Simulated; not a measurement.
# Cost against accuracy in the optics of AlP, part 2 of 2

Aim: to see which settings the spectrum of AlP depends on, and what each costs. The cell comes from an older database entry, whose edges can differ from later determinations, mostly by under a per cent.

DFT, PBE, plane-wave PAW, default files, scalar-relativistic, independent-particle optical response without local fields.

So far, electronic dielectric constant ε∞, mean over x, y and z (by symmetry where fewer were run): step 2 (spectrum) 8.70.

The database entry behind the starting cell differs from later determinations by our own check (0.1 to 0.3 % short, probably kX units), so it need not match the best structure at ambient conditions.

## 6. Scissors of 1.6 eV

Contents of input.yaml:

```yaml
crystal:
  lattice:
    - [0.0, 2.7255, 2.7255]
    - [2.7255, 0.0, 2.7255]
    - [2.7255, 2.7255, 0.0]
  atoms:
    - { symbol: P, position: [0.75, 0.75, 0.75] }
    - { symbol: Al, position: [0.0, 0.0, 0.0] }
kpoints:
  mp_grid: { grid: [8, 8, 8] }
scf:
  occupations: { method: fixed }
hamiltonian:
  xc: pbe
  pseudopotentials: { kind: paw }
output:
  optics:
    e_range: [0, 14]
    de: 0.05
    sigma: 0.1
    scissors: 1.6
    nscf_kmesh: { grid: [8, 8, 8] }
    bands: { spectra_wanted_up_to: 14 }
```

Command:

```sh
$ dft run input.yaml --threads 4 --pin off --max-ram 8192MiB --backend cpu --events-out ev --progress --plain --runs-dir out
```

Numbers of over 12 decimals in the logs are rounded to 6 here.

Output:

```text
[...]
Crystal: 2 atoms, lattice volume = 40.492 Å³
Basis set: ecut = 420 eV, 749 PW (Γ)
Bands: 8, of which v1, the nominal top of the filled ones, is band 4 counted from 1 (3 counted from 0)
[...]
k-points: 29 of 512 (time reversal used)
[...]
SCF 1 converged in 8 iterations: F = -1294.432644 eV  dr2 = 4.75e-13
[...]
SCF converged after 8 iterations
Free energy (F): -1294.432644 eV
[...]
Fermi energy:    5.092604 eV
[...]
(head of the table of spectra)
# eps_inf(xx yy zz) = 6.846612 6.846612 6.846612
# eps_inf_bands = all
# eps_inf_summed_bands(xx yy zz) = 6.834515 6.834515 6.834515
# eps_inf_completed(xx yy zz) = 6.846612 6.846612 6.846612
# k_sum = mesh_cells
# eps2_relative_error = 0.0020
# eps_inf_relative_error = 0.0039
# f_sum_n_eff(xx yy zz) = 6.957448 6.957448 6.957448 of n_electrons = 8.000000
# f_sum_n_eff_momentum_only(xx yy zz) = 8.223505 8.223505 8.223505
# n_bands = 16
# n_bands_set_by = photon_energy
# valid_up_to_ev = 19.894914
# evaluated_top_ev = 37.400000
# all_electron_strengths = true
# band_completion = completed
# lanczos_steps = 6
# wanted_up_to_ev = 14.000000
# change_inside_cells = 0.0001 (estimated)
```

It took 2.5 s on 4 threads of Arm Neoverse V1, shared host; peak memory 0.41 GiB.

Numbers from this step:

| Property | Result |
| --- | --- |
| electronic dielectric constant ε∞, mean over x, y and z (by symmetry where fewer were run) | 6.847 |
| absorption onset, first axis (α over 10⁴ cm⁻¹, or the direct gap if that lies higher) | 4.976 eV |
| main peak of Im epsilon, first axis | 6.137 eV |
| least direct gap on the mesh | 4.950 eV |
| spectra valid up to | 19.89 eV |

The Im ε has structure finer than the step of the table below, so its rows give means over 0.5 eV, whole bins alone (the curve runs from 0 to 14 eV). Peaks (eV: height): base run 4.55: 40.3, 5.55: 18.9; scissors of 1.6 eV 6.15: 40.3, 7.15: 18.9.

The runs together. The Im ε by photon energy; means over each step:

```csv
photon energy (eV),base run,scissors of 1.6 eV
3.0,9.1e-4,0
3.5,1.97,0
4.0,16.9,0
4.5,33.8,0
5.0,16.8,0.711
5.5,15.4,13.4
6.0,10.2,32.6
6.5,7.13,20.1
7.0,5.17,15.1
7.5,3.92,11.4
8.0,3.15,7.60
8.5,2.43,5.47
9.0,2.06,4.12
9.5,1.52,3.32
10.0,1.25,2.51
10.5,1.000,2.19
11.0,0.732,1.59
11.5,0.557,1.30
12.0,0.515,1.06
12.5,0.450,0.780
13.0,0.358,0.579
13.5,0.300,0.525
```

ε∞ goes from 8.70 to 6.85, the least direct gap goes from 3.35 to 4.95 eV, the onset goes from 3.41 to 4.98 eV and the main peak goes from 4.54 to 6.14 eV, at about the same cost.

## 7. Scissors of 2 eV

Edit input.yaml of step 6 so:

```diff
@@ -20,3 +20,3 @@
     sigma: 0.1
-    scissors: 1.6
+    scissors: 2.0
     nscf_kmesh: { grid: [8, 8, 8] }
```

Output:

```text
[...]
Crystal: 2 atoms, lattice volume = 40.492 Å³
Basis set: ecut = 420 eV, 749 PW (Γ)
Bands: 8, of which v1, the nominal top of the filled ones, is band 4 counted from 1 (3 counted from 0)
[...]
k-points: 29 of 512 (time reversal used)
[...]
SCF 1 converged in 8 iterations: F = -1294.432644 eV  dr2 = 4.75e-13
[...]
SCF converged after 8 iterations
Free energy (F): -1294.432644 eV
[...]
Fermi energy:    5.092604 eV
[...]
(head of the table of spectra)
# eps_inf(xx yy zz) = 6.517925 6.517925 6.517925
# eps_inf_bands = all
# eps_inf_summed_bands(xx yy zz) = 6.505954 6.505954 6.505954
# eps_inf_completed(xx yy zz) = 6.517925 6.517925 6.517925
# k_sum = mesh_cells
# eps2_relative_error = 0.0020
# eps_inf_relative_error = 0.0039
# f_sum_n_eff(xx yy zz) = 6.957448 6.957448 6.957448 of n_electrons = 8.000000
# f_sum_n_eff_momentum_only(xx yy zz) = 8.223505 8.223505 8.223505
# n_bands = 16
# n_bands_set_by = photon_energy
# valid_up_to_ev = 20.294914
# evaluated_top_ev = 37.800000
# all_electron_strengths = true
# band_completion = completed
# lanczos_steps = 6
# wanted_up_to_ev = 14.000000
# change_inside_cells = 0.0001 (estimated)
```

Wall time 2.5 s (4 threads); peak memory 0.41 GiB; 8.5 s of CPU time.

Read-outs, printed or worked out from the files:

* electronic dielectric constant ε∞, mean over x, y and z (by symmetry where fewer were run): 6.518
* absorption onset, first axis (α over 10⁴ cm⁻¹, or the direct gap if that lies higher): 5.370 eV
* main peak of Im epsilon, first axis: 6.537 eV
* least direct gap on the mesh: 5.350 eV
* spectra valid up to: 20.29 eV

The Im ε has structure finer than the step of the table below, so its rows give means over 0.5 eV, whole bins alone (the curve runs from 0 to 14 eV). Peaks (eV: height): base run 4.55: 40.3, 5.55: 18.9; scissors of 2 eV 6.55: 40.3, 7.55: 18.9.

The runs together. Table of Im ε by photon energy; means over each step:

| photon energy (eV) | base run | scissors of 2 eV |
| --- | --- | --- |
| 3.0 | 9.1e-4 | 0 |
| 3.5 | 1.97 | 0 |
| 4.0 | 16.9 | 0 |
| 4.5 | 33.8 | 0 |
| 5.0 | 16.8 | 9.1e-4 |
| 5.5 | 15.4 | 1.97 |
| 6.0 | 10.2 | 16.9 |
| 6.5 | 7.13 | 33.8 |
| 7.0 | 5.17 | 16.8 |
| 7.5 | 3.92 | 15.4 |
| 8.0 | 3.15 | 10.2 |
| 8.5 | 2.43 | 7.13 |
| 9.0 | 2.06 | 5.17 |
| 9.5 | 1.52 | 3.92 |
| 10.0 | 1.25 | 3.15 |
| 10.5 | 1.000 | 2.43 |
| 11.0 | 0.732 | 2.06 |
| 11.5 | 0.557 | 1.52 |
| 12.0 | 0.515 | 1.25 |
| 12.5 | 0.450 | 1.000 |
| 13.0 | 0.358 | 0.732 |
| 13.5 | 0.300 | 0.557 |

ε∞ goes from 8.70 to 6.52, the least direct gap goes from 3.35 to 5.35 eV, the onset goes from 3.41 to 5.37 eV and the main peak goes from 4.54 to 6.54 eV, at about the same cost.

## 8. The ladder

Times are for 4 threads of Arm Neoverse V1, shared host. Results by setting:

```csv
no.,run,"electronic dielectric constant ε∞, mean over x, y and z (by symmetry where fewer were run)",least direct gap on the mesh (eV),"absorption onset, first axis (α over 10⁴ cm⁻¹, or the direct gap if that lies higher) (eV)","main peak of Im epsilon, first axis (eV)",time,memory (GiB)
1,spectrum,8.702,3.350,3.413,4.537,2.6 s,0.41
2,scissors of 0.4 eV,8.132,3.750,3.803,4.937,2.6 s,0.41
3,scissors of 0.8 eV,7.643,4.150,4.193,5.337,2.5 s,0.41
4,scissors of 1.2 eV,7.218,4.550,4.584,5.737,2.5 s,0.41
5,scissors of 1.6 eV,6.847,4.950,4.976,6.137,2.5 s,0.41
6,scissors of 2 eV,6.518,5.350,5.370,6.537,2.5 s,0.41
```

## 9. Outcome

```yaml
electronic_dielectric_constant_eps_infinity_mean_over_x_y_and_z_by_symmetry_where_fewer_were_run_independent_particles: 8.70
absorption_onset_first_axis_alpha_over_1e4_cm_minus1_or_the_direct_gap_if_that_lies_higher: 3.41 eV
main_peak_of_im_epsilon_first_axis: 4.54 eV
photocurrent_from_vertical_transitions_in_a_film_500_nm_thick_on_a_perfect_mirror_two_passes_am1p5g_no_front_reflection_all_carriers_collected: 0.601 mA/cm²
```

In words: ε∞ moves most in “scissors of 2 eV” (-25 %), “scissors of 1.6 eV” (-21 %) and “scissors of 1.2 eV” (-17 %). The absorption coefficient passes 10⁴ cm⁻¹ at 3.41 eV, in the ultraviolet, so the visible is passed. Across the runs of step 8 the electronic dielectric constant ε∞, mean over x, y and z (by symmetry where fewer were run) runs from 6.52 (scissors of 2 eV) to 8.70 (spectrum). Excitons and phonon-assisted transitions are missing, and so are local fields; PBE gaps are as a rule too small, which pulls the onset down and ε∞ up. In the base run ε includes the program's bounded estimate of what the bands above those summed add.

[Logs are printed without paths, hosts, clocks, repeated set-up lines and the standing remarks that a program may print on its own settings, such as how far it seeks lower states.]

[Hosts, paths, dates, database ids (printed as entryN), source tags and the programs' standing remarks are cut or masked in the printed files.]
